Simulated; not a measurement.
Consider CaCo2Bi2, space group I4/mmm.

Symmetry: I4/mmm, No. 139, tetragonal system. The conventional cell has a = 4.446 Å, b = 4.446 Å, c = 11.520 Å, α = 90.00°, β = 90.00°, γ = 90.00°. Nearest to Ca lie 8 Bi at 3.52 Å and 8 Co at 3.64 Å. Nearest to Co lie 4 Bi at 2.58 Å and 4 Co at 3.14 Å and 4 Ca at 3.64 Å. Nearest to Bi lie 4 Co at 2.58 Å and 1 Bi at 3.16 Å and 4 Ca at 3.52 Å. Relaxed from a cell built as: invented: CaCo2As2 (I4/mmm) with Bi for As. Farther neighbours are not listed.

```xyz
5
Lattice="-2.2230 2.2230 5.7598 2.2230 -2.2230 5.7598 2.2230 2.2230 -5.7598" Properties=species:S:1:pos:R:3 pbc="T T T"
Ca    0.0000    0.0000    0.0000
Co    0.0000    2.2230    2.8799
Co    2.2230    0.0000    2.8799
Bi    0.0000    0.0000    4.1818
Bi    0.0000    0.0000    7.3378
```

Computed with an electronic-structure code: PBE; plane-wave spin-polarised DFT, collinear, default PAW files, self-consistent single point. Run with cutoff 420 eV, 12×12×12 k-mesh, Fermi-Dirac occupations, smearing width 0.1 eV, search for lower states off, initial order ferro ++, supercell matrix ([1, 0, 0], [0, 1, 0], [0, 0, 1]), start orbitals atoms, starting moments 0 2 2 0 0 μB. The run is spin-polarised. Functional: PBE. The program's own search for lower states was off in the run that this rests on. The compound is invented; its stability against other structures was not tested.

Predict the site moment.

The site moments add up to 1.68 μB, near the cell's 1.64 μB; the space between the atoms is polarised against them. Symmetry leaves 3 kinds of site among the 5 atoms, and equivalent atoms carry values of equal size. Of the site moment by atom, the largest in size is 0.842 μB, on Co2.

Site moment by atom:

```
atom  site moment (μB)
 Ca1             0.009
 Co2             0.842
 Co3             0.842
 Bi4            -0.004
 Bi5            -0.004
```

Run time: 69 s on 2 threads of Arm Neoverse V2, shared host (SCF, PBE, spin-polarised, CaCo2Bi2, 5 atoms, k-mesh 12×12×12, cutoff 420 eV).

[Logs and program files are shortened in this print: banners, set-up blocks, solver, clock and traceback lines can be left out without a mark of their own.]

[Logs are printed without paths, hosts, clocks, repeated set-up lines and the standing remarks that a program may print on its own settings, such as how far it seeks lower states.]

[Hosts, paths, dates, database ids (printed as entryN), source tags and the programs' standing remarks are cut or masked in the printed files.]

[Where a cell is said to come from a database of computed structures, the database is the Materials Project.]
